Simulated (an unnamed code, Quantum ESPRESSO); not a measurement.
# Gd2O3 (P-3m1): modes at Γ and the response to a field, part 3 of 4

Aim: the zone-centre modes of Gd2O3 (P-3m1).

Quantum ESPRESSO 7.5; DFT PBEsol, scalar-relativistic, plane waves, PseudoDojo norm-conserving, 4f in core pseudopotentials.

So far. Step 5 (Linear response at Γ): The acoustic modes at Γ come out as far as 11.3 cm⁻¹ from zero, where they should vanish, a sizeable error of basis and grid or of the response kernel of this functional; the Born charges miss their sum rule by 5.6e-4 e, which is good. Step 6 (Modes with the sum rule): The rule also moves an optical mode by 2.4 cm⁻¹. The relaxed cell has a = 3.681, c = 5.810 Å (conventional setting).

### 8. Sum rules set otherwise (asr no)

Without the rule the raw error of the acoustic modes shows.

dynmat.in

```
&INPUT
  fildyn = 'g.dyn'
  asr    = 'no'
  fileig = 'dynmat.eig'
  lperm  = .true.
/
```

Run with:

```console
$ dynmat.x -in dynmat.in > dynmat.out
```

Numbers of over 12 decimals in the logs are rounded to 6 here.

The log of the run:

```text
[banner, memory and clock lines left out]
Program DYNMAT v.7.5

     Reading Dynamical Matrix from file g.dyn
     ...Force constants read
     ...epsilon and Z* read
     A direction for q was not specified:TO-LO splitting will be absent

     Polarizability (A^3 units)
     multiply by 0.452242 for Clausius-Mossotti correction
        19.979206   -0.000000    0.000000
        -0.000000   19.979206   -0.000000
         0.000000    0.000000   19.198384

     IR activities are in (D/A)^2/amu units

# mode   [cm-1]    [THz]      IR
    1    -11.29   -0.3384    0.0030
    2    -11.29   -0.3384    0.0030
    3    -11.03   -0.3306    0.0013
    4    106.03    3.1787    0.0000
    5    106.03    3.1787    0.0000
    6    195.43    5.8589    0.0000
    7    201.84    6.0511   20.0320
    8    201.84    6.0511   20.0320
    9    232.55    6.9716   27.0663
   10    447.20   13.4067   14.7989
   11    447.20   13.4067   14.7989
   12    460.45   13.8040    0.0000
   13    476.53   14.2860    1.9471
   14    492.86   14.7757    0.0000
   15    492.86   14.7757    0.0000

Electronic dielectric permittivity tensor (relative, adimensional)
         4.681571   -0.000000    0.000000
        -0.000000    4.681571   -0.000000
         0.000000    0.000000    4.537689

 ... with zone-center polar mode contributions
        22.373822   -0.000000    0.000000
        -0.000000   22.373822    0.000000
         0.000000    0.000000   20.459075

[end of the log left out, with the tail of the file of modes that dynmat.x writes under the same name]
```

Numbers from this step:

```yaml
mean_static_dielectric_constant: 21.74
```

Zone-centre frequencies as printed; negative means imaginary. Modes:

```tsv
mode	frequency (cm⁻¹)
1	-11.29
2	-11.29
3	-11.03
4	106
5	106
6	195.4
7	201.8
8	201.8
9	232.6
10	447.2
11	447.2
12	460.4
13	476.5
14	492.9
15	492.9
```

Against the first rule no mode moves by more than 11.3 cm⁻¹.

### 9. The LO-TO splitting (1 0 0)

A longitudinal polar mode sets up a macroscopic field that stiffens it; the term hangs on the direction from which q goes to zero.

dynmat.in

```
&INPUT
  fildyn = 'g.dyn'
  asr    = 'crystal'
  fileig = 'dynmat.eig'
  q(1)   = 1.0
  q(2)   = 0.0
  q(3)   = 0.0
/
```

Run with:

```console
$ dynmat.x -in dynmat.in > dynmat.out
```

The log of the run:

```text
[banner, memory and clock lines left out]
Program DYNMAT v.7.5

     Reading Dynamical Matrix from file g.dyn
     ...Force constants read
     ...epsilon and Z* read
     Acoustic Sum Rule: || Z*(ASR) - Z*(orig)|| =    3.565384E-04
     Acoustic Sum Rule: ||dyn(ASR) - dyn(orig)||=    3.254159E-03

     Polarizability (A^3 units)
     multiply by 0.452242 for Clausius-Mossotti correction
        19.979206   -0.000000    0.000000
        -0.000000   19.979206   -0.000000
         0.000000    0.000000   19.198384

     IR activities are in (D/A)^2/amu units

# mode   [cm-1]    [THz]      IR
    1     -0.00   -0.0000    0.0000
    2      0.00    0.0000    0.0000
    3      0.00    0.0000    0.0000
    4    106.03    3.1787    0.0000
    5    106.03    3.1787    0.0000
    6    195.43    5.8589    0.0000
    7    204.22    6.1222   19.9925
    8    234.37    7.0263   27.0965
    9    326.22    9.7798    3.4569
   10    446.81   13.3949   14.8437
   11    460.45   13.8040    0.0000
   12    476.27   14.2783    1.9187
   13    492.86   14.7757    0.0000
   14    492.86   14.7757    0.0000
   15    606.34   18.1775   31.3792

  )
[end of the log left out, with the tail of the file of modes that dynmat.x writes under the same name]
```

Numbers from this step:

| Item | Value |
| --- | --- |
| highest mode moved by the LO-TO term | 606.3 cm⁻¹ |

Zone-centre frequencies as printed; negative means imaginary. Modes:

```tsv
mode	frequency (cm⁻¹)
1	0
2	0
3	0
4	106
5	106
6	195.4
7	204.2
8	234.4
9	326.2
10	446.8
11	460.4
12	476.3
13	492.9
14	492.9
15	606.3
```

The field moves 2 modes; the highest of them now lies at 606 cm⁻¹, where the highest that moved away lay at 447.

### 10. The LO-TO splitting (0 0 1)

dynmat.in

```
&INPUT
  fildyn = 'g.dyn'
  asr    = 'crystal'
  fileig = 'dynmat.eig'
  q(1)   = 0.0
  q(2)   = 0.0
  q(3)   = 1.0
/
```

Run with:

```console
$ dynmat.x -in dynmat.in > dynmat.out
```

The log of the run:

```text
[banner, memory and clock lines left out]
Program DYNMAT v.7.5

     Reading Dynamical Matrix from file g.dyn
     ...Force constants read
     ...epsilon and Z* read
     Acoustic Sum Rule: || Z*(ASR) - Z*(orig)|| =    3.565384E-04
     Acoustic Sum Rule: ||dyn(ASR) - dyn(orig)||=    3.254159E-03

     Polarizability (A^3 units)
     multiply by 0.452242 for Clausius-Mossotti correction
        19.979206   -0.000000    0.000000
        -0.000000   19.979206   -0.000000
         0.000000    0.000000   19.198384

     IR activities are in (D/A)^2/amu units

# mode   [cm-1]    [THz]      IR
    1      0.00    0.0000    0.0000
    2      0.00    0.0000    0.0000
    3      0.00    0.0000    0.0000
    4    106.03    3.1787    0.0000
    5    106.03    3.1787    0.0000
    6    195.43    5.8589    0.0000
    7    204.22    6.1222   19.9925
    8    204.22    6.1222   19.9925
    9    437.23   13.1078    7.0919
   10    446.81   13.3949   14.8437
   11    446.81   13.3949   14.8437
   12    460.45   13.8040    0.0000
   13    492.86   14.7757    0.0000
   14    492.86   14.7757    0.0000
   15    539.05   16.1604   21.9234

  )
[end of the log left out, with the tail of the file of modes that dynmat.x writes under the same name]
```

This step gave:

```
highest mode moved by the LO-TO term : 539.0 cm⁻¹
```

Zone-centre frequencies as printed; negative means imaginary. Modes:

```tsv
mode	frequency (cm⁻¹)
1	0
2	0
3	0
4	106
5	106
6	195.4
7	204.2
8	204.2
9	437.2
10	446.8
11	446.8
12	460.4
13	492.9
14	492.9
15	539
```

The field moves 2 modes; the highest of them now lies at 539 cm⁻¹, where the highest that moved away lay at 476.

### 11. Modes along a direction of q (1 1 1)

dynmat.in

```
&INPUT
  fildyn = 'g.dyn'
  asr    = 'crystal'
  fileig = 'dynmat.eig'
  q(1)   = 1.0
  q(2)   = 1.0
  q(3)   = 1.0
/
```

Run with:

```console
$ dynmat.x -in dynmat.in > dynmat.out
```

The log of the run:

```text
[banners, grids, parts of the stress and lines that vanish by symmetry left out]
[banner, memory and clock lines left out]
Program DYNMAT v.7.5

     Reading Dynamical Matrix from file g.dyn
     ...Force constants read
     ...epsilon and Z* read
     Acoustic Sum Rule: || Z*(ASR) - Z*(orig)|| =    3.565384E-04
     Acoustic Sum Rule: ||dyn(ASR) - dyn(orig)||=    3.254159E-03

     Polarizability (A^3 units)
     multiply by 0.452242 for Clausius-Mossotti correction
        19.979206   -0.000000    0.000000
        -0.000000   19.979206   -0.000000
         0.000000    0.000000   19.198384

     IR activities are in (D/A)^2/amu units

# mode   [cm-1]    [THz]      IR
    1     -0.00   -0.0000    0.0000
    2     -0.00   -0.0000    0.0000
[...]
14    492.86   14.7757    0.0000
   15    587.83   17.6227   29.8096

  )
[end of the log left out, with the tail of the file of modes that dynmat.x writes under the same name]
```

Read from the output:

* highest mode moved by the LO-TO term: 587.8 cm⁻¹

Zone-centre frequencies as printed; negative means imaginary. Modes:

```tsv
mode	frequency (cm⁻¹)
1	0
2	0
3	0
4	106
5	106
6	195.4
7	204.2
8	221.7
9	354
10	446.8
11	460.4
12	474.4
13	492.9
14	492.9
15	587.8
```

The field moves 4 modes; the highest of them now lies at 588 cm⁻¹, where the highest that moved away lay at 476.

### 12. A second program

A second program on the same cell, potentials, cutoff and meshes tests the implementation of the phonon response, not its convergence. Its field response is summed in its own way. Its k mesh is centred on Γ.

This step: DFT PBEsol, scalar-relativistic, plane waves, norm-conserving pseudopotentials, 4f in core (unnamed code).

input.yaml

```yaml
crystal:
  lattice:
    - [3.6813636667, 0.0, 0.0]
    - [-1.8406818333, 3.1881544559, 0.0]
    - [0.0, 0.0, 5.810410135]
  atoms:
    - { symbol: Gd, position: [0.6666666667, 0.3333333333, 0.7508933993] }
    - { symbol: Gd, position: [0.3333333333, 0.6666666667, 0.2491066007] }
    - { symbol: O, position: [0.0, 0.0, 0.0] }
    - { symbol: O, position: [0.6666666667, 0.3333333333, 0.3547656665] }
    - { symbol: O, position: [0.3333333333, 0.6666666667, 0.6452343335] }
kpoints:
  mp_grid: { grid: [9, 9, 4] }
hamiltonian:
  xc: pbesol
  pseudopotentials:
    kind: nc
    paw: { Gd: "pseudopotentials/pbe/nc/lanthanide_3plus/Gd.nc.paw" }
    accuracy: standard
scf:
  occupations: { method: fixed }
output:
  eigenvalues: true
basis:
  ecutwfc: 1142.878
phonons:
  method: dfpt
  dielectric: true
  rigid_motions: translations
```

Run with:

```console
$ dft run input.yaml --threads 4 --pin off --max-ram 16384MiB --backend cpu --events-out ev --progress --plain --runs-dir out
```

The log of the run:

```text
Warning: basis.ecutwfc = 1142.878 eV is below the records' recommended 1142.878222 eV, and the density's cutoff is lower with it unless basis.ecutrho_ratio is high enough to keep the records' density cutoff: compare with a run at a higher cutoff
Warning: <dir> the record states the generating functional pbe (its physics header spells it `PBE`), which answers neither for hamiltonian.xc's functional nor for the pbesol family's — results may be inconsistent (PPs are generated against a specific XC)
Engine: dft, aarch64-unknown-linux-gnu
Pseudopotentials: kind: nc
Pseudopotential: Gd, nc, valence charge 11, recommended cutoff 707.496042 eV (normal), <dir>
Pseudopotential: O, nc, valence charge 6, recommended cutoff 1142.878222 eV (normal), O.nc.paw (PseudoDojo's, or run here from an input of PseudoDojo's; its table is named by hamiltonian.pseudopotentials.accuracy)
Functional definition: PBEsol
  exchange = pbesol_x
  correlation = pbesol_c
Crystal: 5 atoms, lattice volume = 68.195 Å³
Basis set: ecut = 1142.878 eV, 5955 PW (Γ), exchange–correlation on 90×90×144 points (8 copies of the dense FFT grid, shifted against one another)
Bands: 25, of which v1, the nominal top of the filled ones, is band 20 counted from 1 (19 counted from 0)
Symmetry: 12 space group operations
k-points: 95 of 324 (irreducible under 2 space group operations, time reversal used)
Non-local potential: Gd, projectors of the file, l = 0: 2, l = 1: 2, l = 2: 2, l = 3: 1
Non-local potential: O, projectors of the file, l = 0: 2, l = 1: 2, l = 2: 1
Initial density: superposition of atomic densities (chi_scale 0.1, normalization cell, long waves kept (reshape's long-wave potential 0.03 eV rms))
Initial wavefunctions: pseudopotential atomic-orbital guess
Functional: x = pbesol(κ = 0.804, μ = 0.123457), c = pbesol(β = 0.046)
SCF iter   1: F=—  HF=-3616.619038 eV  |F-HF|=—  |Δ(HF+E_count)|=         —  Δρ=5.26e-2  dr2=1.73e0  ethr=3.10e-3  ⟨swp⟩=6.0  Hψ=10795  notcnv=0  defer=223
preconditioner: auto → Resta (q_TF=auto, 2.496 Å⁻¹)  ε∞=3.8  [insulator: Δε(μ)=3.821 eV  Ē_g=16.090 eV  n_scr=22 (ndim 8)  ℏωp=27.0 eV  f_vac=0.000  ε∞_Penn≈3.8]
SCF iter   2: F=—  HF=-3616.246856 eV  |F-HF|=—  |Δ(HF+E_count)|=   3.72e-1  Δρ=2.74e-2  dr2=5.61e-1  ethr=3.10e-3  ⟨swp⟩=3.1  Hψ=4412  notcnv=0  defer=255
SCF iter   3: F=—  HF=-3616.141171 eV  |F-HF|=—  |Δ(HF+E_count)|=   1.06e-1  Δρ=1.52e-2  dr2=1.65e-1  ethr=1.40e-3  ⟨swp⟩=3.8  Hψ=4126  notcnv=0  defer=278
SCF iter   4: F=—  HF=-3616.118271 eV  |F-HF|=—  |Δ(HF+E_count)|=   2.29e-2  Δρ=2.57e-3  dr2=4.20e-3  ethr=4.12e-4  ⟨swp⟩=3.7  Hψ=5074  notcnv=0  defer=281
SCF iter   5: F=—  HF=-3616.120688 eV  |F-HF|=—  |Δ(HF+E_count)|=   2.42e-3  Δρ=1.48e-3  dr2=1.17e-3  ethr=1.05e-5  ⟨swp⟩=3.2  Hψ=4159  notcnv=0  defer=282
SCF iter   6: F=—  HF=-3616.120613 eV  |F-HF|=—  |Δ(HF+E_count)|=   7.49e-5  Δρ=4.45e-4  dr2=1.23e-4  ethr=2.93e-6  ⟨swp⟩=2.2  Hψ=3759  notcnv=0  defer=280
SCF iter   7: F=—  HF=-3616.120645 eV  |F-HF|=—  |Δ(HF+E_count)|=   3.18e-5  Δρ=8.05e-5  dr2=4.86e-6  ethr=3.07e-7  ⟨swp⟩=2.0  Hψ=3911  notcnv=0  defer=261
SCF iter   8: F=—  HF=-3616.120652 eV  |F-HF|=—  |Δ(HF+E_count)|=   7.44e-6  Δρ=1.32e-5  dr2=1.14e-7  ethr=1.22e-8  ⟨swp⟩=2.2  Hψ=4131  notcnv=0  defer=251
SCF iter   9: F=—  HF=-3616.120752 eV  |F-HF|=—  |Δ(HF+E_count)|=   9.97e-5  Δρ=2.94e-6  dr2=6.68e-9  ethr=2.85e-10  ⟨swp⟩=2.2  Hψ=4164  notcnv=0  defer=243
SCF iter  10: F=—  HF=-3616.120752 eV  |F-HF|=—  |Δ(HF+E_count)|=  8.44e-10  Δρ=5.61e-7  dr2=1.61e-10  ethr=1.67e-11  ⟨swp⟩=2.2  Hψ=4133  notcnv=0  defer=235
SCF iter  11: F=-3616.120752 eV  HF=-3616.120752 eV  |F-HF|=9.09e-13  |Δ(HF+E_count)|=  3.09e-11  Δρ=9.54e-8  dr2=7.47e-12  ethr=1.00e-12  ⟨swp⟩=18.3  Hψ=20921  notcnv=0
SCF 1 converged in 11 iterations: F = -3616.120752 eV  dr2 = 7.47e-12
NSCF: frozen V_eff on 4 k-points
DFPT response loops at Γ: preconditioner auto → Resta (q_TF=auto, 2.496 Å⁻¹)  ε∞=3.9 (no band partly filled); β = 1.00, the filter's whole step (`scf.mixing.beta` (0.50) is not read by the response loops at its default; to damp them type it under 1.00, their step now; it binds the ground state too); Broyden in place of MSR1
── the response to a field inside a basis, on 10×10×4 k-points: an SCF that follows is theirs, and a resumed run solves both again ──
Bands: 21, of which v1, the nominal top of the filled ones, is band 20 counted from 1 (19 counted from 0)
k-points: 110 of 400 (irreducible under 4 space group operations)
Initial density: handed on by an earlier stage of this run
Initial wavefunctions: pseudopotential atomic-orbital guess (no wavefunctions were taken with the density)
Eigensolver: Dense (110 Hₖ)
SCF iter   1: F=—  HF=-3616.106300 eV  |F-HF|=—  |Δ(HF+E_count)|=         —  Δρ=1.54e-4  dr2=1.75e-6  ethr=1.00e-1
preconditioner: auto → Resta (q_TF=auto, 2.496 Å⁻¹)  ε∞=4.4  [insulator: Δε(μ)=4.235 eV  Ē_g=14.667 eV  n_scr=22 (ndim 8)  ℏωp=27.0 eV  f_vac=0.011  ε∞_Penn≈4.4]
SCF iter   2: F=—  HF=-3616.106305 eV  |F-HF|=—  |Δ(HF+E_count)|=   5.09e-6  Δρ=8.08e-5  dr2=5.13e-7  ethr=4.37e-9
SCF iter   3: F=-3616.106307 eV  HF=-3616.106307 eV  |F-HF|=9.01e-9  |Δ(HF+E_count)|=   2.04e-6  Δρ=6.11e-6  dr2=1.56e-8  ethr=1.28e-9
SCF 1 converged in 3 iterations: F = -3616.106307 eV  dr2 = 1.56e-8
DFPT response loops at Γ: preconditioner auto → Resta (q_TF=auto, 2.496 Å⁻¹)  ε∞=3.8 (no band partly filled); β = 1.00, the filter's whole step (`scf.mixing.beta` (0.50) is not read by the response loops at its default; to damp them type it under 1.00, their step now; it binds the ground state too); Broyden in place of MSR1
SCF converged after 11 iterations
Free energy (F): -3616.120752 eV
Harris-Foulkes:  -3616.120752 eV  (|F-HF|=9.09e-13)
Internal energy: -3616.120752 eV  (E = F + TS)
E sigma→0 (E₀):  -3616.120752 eV
Fermi energy:    10.355770 eV
--- Per-component energies (eV) ---
  E_band       = -103.946436
  E_kinetic    = 1453.171765
  E_local      = -1769.922062  (includes V_loc(G=0)·N_el)
  E_nonlocal   = -131.423455
  E_hartree    = 559.036625
  E_xc         = -899.544330
  E_vxc        = -773.845969  (∫ρ·V_xc dr)
  E_ewald      = -2827.439297
  E_smearing   = -0.000000  (= −TS)
  E_closure    = 0.000000  (closes the sum)
  Σ components = -3616.120752   (vs F -3616.120752, Δ=0.00e0)
--- Band table (eV; the first three rows and the last of 95) ---
  k-point 0: bands = [... 16 lower, 8.1199, 9.9044, 9.9044, 10.3558, 14.9333, 15.3822, 15.3822, 15.7092, ... 1 higher]
  k-point 1: bands = [... 16 lower, 8.5876, 9.9046, 9.9143, 9.9143, 15.5977, 15.6681, 15.6681, 15.9243, ... 1 higher]
  k-point 2: bands = [... 16 lower, 9.0621, 9.3189, 9.9337, 9.9337, 16.0610, 16.0610, 16.0874, 16.6166, ... 1 higher]
  k-point 94: bands = [... 16 lower, 9.3105, 9.3803, 9.8891, 10.0364, 15.6933, 15.8635, 17.1486, 17.2985, ... 1 higher]
--- Phonons (Γ-DFPT): 6 representative perturbations + reference, on 95 of 324 k-points (Σ response iterations 18) ---
  k mesh reduced under 2 symmetry operations, with k and −k counted as one. Each operation leaves every solved perturbation unchanged. A smaller set is not considered because the run solves the response to a homogeneous field
  ASR residual: 1.195e-4 → 0.000e0 eV/Å²; symmetrization residual: 7.648e-6 eV/Å²
  ASR residual per site (eV/Å²): 3.00e-5 3.00e-5 1.19e-4 1.76e-5 1.76e-5
  Γ frequencies (cm⁻¹): 0.00 0.00 0.00 106.08 106.08 194.94 208.63 208.63 235.97 447.81 447.81 460.47 477.83 493.19 493.19
  ε∞ (high-frequency dielectric tensor):
        4.681914    -0.000000     0.000000
       -0.000000     4.681914    -0.000000
        0.000000     0.000000     4.537244
  ε⁰ (static dielectric tensor: ions relaxed, cell fixed):
       21.469391    -0.000000     0.000000
       -0.000000    21.469391     0.000000
        0.000000     0.000000    20.054646
  ε⁰ − ε∞ (ionic part):
       16.787477    -0.000000     0.000000
       -0.000000    16.787477     0.000000
        0.000000     0.000000    15.517402
  softest optical mode at Γ: 106.08 cm⁻¹; the repairs (sum rule, projections) moved no ω² at Γ by more than (2.00 cm⁻¹)²
  Born effective charges Z* (e; rows j = field, columns β = displacement):
    site 0:
         3.96403   -0.00000    0.00000
        -0.00000    3.96403    0.00000
         0.00000    0.00000    3.61793
    site 1:
         3.96403   -0.00000    0.00000
        -0.00000    3.96403    0.00000
         0.00000    0.00000    3.61793
    site 2:
        -2.60044    0.00000   -0.00000
         0.00000   -2.60044   -0.00000
        -0.00000   -0.00000   -2.42173
    site 3:
        -2.66381    0.00000   -0.00000
         0.00000   -2.66381    0.00000
        -0.00000    0.00000   -2.40707
    site 4:
        -2.66381    0.00000   -0.00000
         0.00000   -2.66381    0.00000
        -0.00000    0.00000   -2.40707
  Z* charge neutrality: 4.513e-4 e pre-enforcement
  solved inside a basis spanned on kpoints, on 10×10×4 k-points, its susceptibility summed on 12×12×6: ε∞ is read to err by 1.2e-2, Z* by 1.4e-2 e (field_mesh: kpoints solves on kpoints); Z* is corrected for what the basis lacks
  optical modes at Γ without the LO–TO term, one row a degenerate level:
      ω (cm⁻¹)  modes    IR ((D/Å)²/amu)
        106.08      2             0.0000
        194.94      1             0.0000
        208.63      2            40.3724
        235.97      1            27.1811
        447.81      2            29.2813
        460.47      1             0.0000
        477.83      1             1.8268
        493.19      2             0.0000
  optical modes at Γ + LO–TO along q̂ = [1.0000, 0.0000, 0.0000]:
      ω (cm⁻¹)  modes    IR ((D/Å)²/amu)
        106.08      2             0.0000
        194.94      1             0.0000
        208.63      1            20.1862
        235.97      1            27.1811
        329.84      1             3.4592
        447.81      1            14.6406
        460.47      1             0.0000
        477.83      1             1.8268
[...]
optical modes at Γ + LO–TO along q̂ = [0.0000, 1.0000, 0.0000]:
      ω (cm⁻¹)  modes    IR ((D/Å)²/amu)
[...]
460.47      1             0.0000
        477.83      1             1.8268
        493.19      2             0.0000
        606.56      1            31.3677
  optical modes at Γ + LO–TO along q̂ = [0.0000, 0.0000, 1.0000]:
      ω (cm⁻¹)  modes    IR ((D/Å)²/amu)
        106.08      2             0.0000
        194.94      1             0.0000
        208.63      2            40.3724
        439.77      1             7.1812
        447.81      2            29.2813
        460.47      1             0.0000
        493.19      2             0.0000
        539.04      1            21.8267
```

The job ended after 2.9 min (4 threads; peak memory 3 GiB).

Read from the output:

```
sum-rule residual before enforcement             : 1.19e-4 eV/Å²
miss of the charge sum rule                      : 4.51e-4 e
estimated error of the dielectric tensor         : 0.01244
estimated error of the Born charges              : 0.01388 e
highest optical zone-centre mode (no LO-TO term) : 493.2 cm⁻¹
lowest optical zone-centre mode                  : 106.1 cm⁻¹
mean static dielectric constant                  : 21.00
highest mode moved by the LO-TO term             : 606.6 cm⁻¹
```

Transverse modes. Lines of the infrared spectrum (strongest = 100):

```tsv
position (cm⁻¹)	label	IR intensity ((D/Å)²/amu), degenerate modes summed, relative
106	Eg	0.0
195	A1g	0.0
209	Eu	100
236	A2u	67
448	Eu	73
460	A1g	0.0
478	A2u	4.5
493	Eg	0.0
```

### 13. Side by side: QE PseudoDojo and the unnamed code, PseudoDojo

Numbers from this step:

| Property | Result |
| --- | --- |
| root-mean-square difference | 1.97 cm⁻¹ |
| largest difference | 4.41 cm⁻¹ |

The 12 of 12 modes that differ most. Frequencies side by side:

```tsv
q (reciprocal lattice)	mode	QE PseudoDojo (cm⁻¹)	unnamed code, PseudoDojo (cm⁻¹)
0 0 0	4	106	106.1
0 0 0	5	106	106.1
0 0 0	6	195.4	194.9
0 0 0	7	204.2	208.6
0 0 0	8	204.2	208.6
0 0 0	9	234.4	236
0 0 0	10	446.8	447.8
0 0 0	11	446.8	447.8
0 0 0	12	460.4	460.5
0 0 0	13	476.3	477.8
0 0 0	14	492.9	493.2
0 0 0	15	492.9	493.2
```

The two runs side by side. Further quantities:

```tsv
quantity	QE PseudoDojo	unnamed code, PseudoDojo
mean ε∞	4.634	4.634
largest Born charge in size (e; the first before, the second after the charge sum rule)	3.849	3.849
summed IR intensity ((D/Å)²/amu)	98.69	98.66
```

At the zone centre the largest difference (acoustic modes at Γ apart) is 0.9 % of the highest mode, but 2 % of the mode at 204 cm⁻¹ on which it sits.

(Continued in part 4 of 4.)

[Host names and launcher messages were left out of these logs when they were recorded.]

[Logs are printed without paths, hosts, clocks, repeated set-up lines and the standing remarks that a program may print on its own settings, such as how far it seeks lower states.]

[Hosts, paths, dates, database ids (printed as entryN), source tags and the programs' standing remarks are cut or masked in the printed files.]
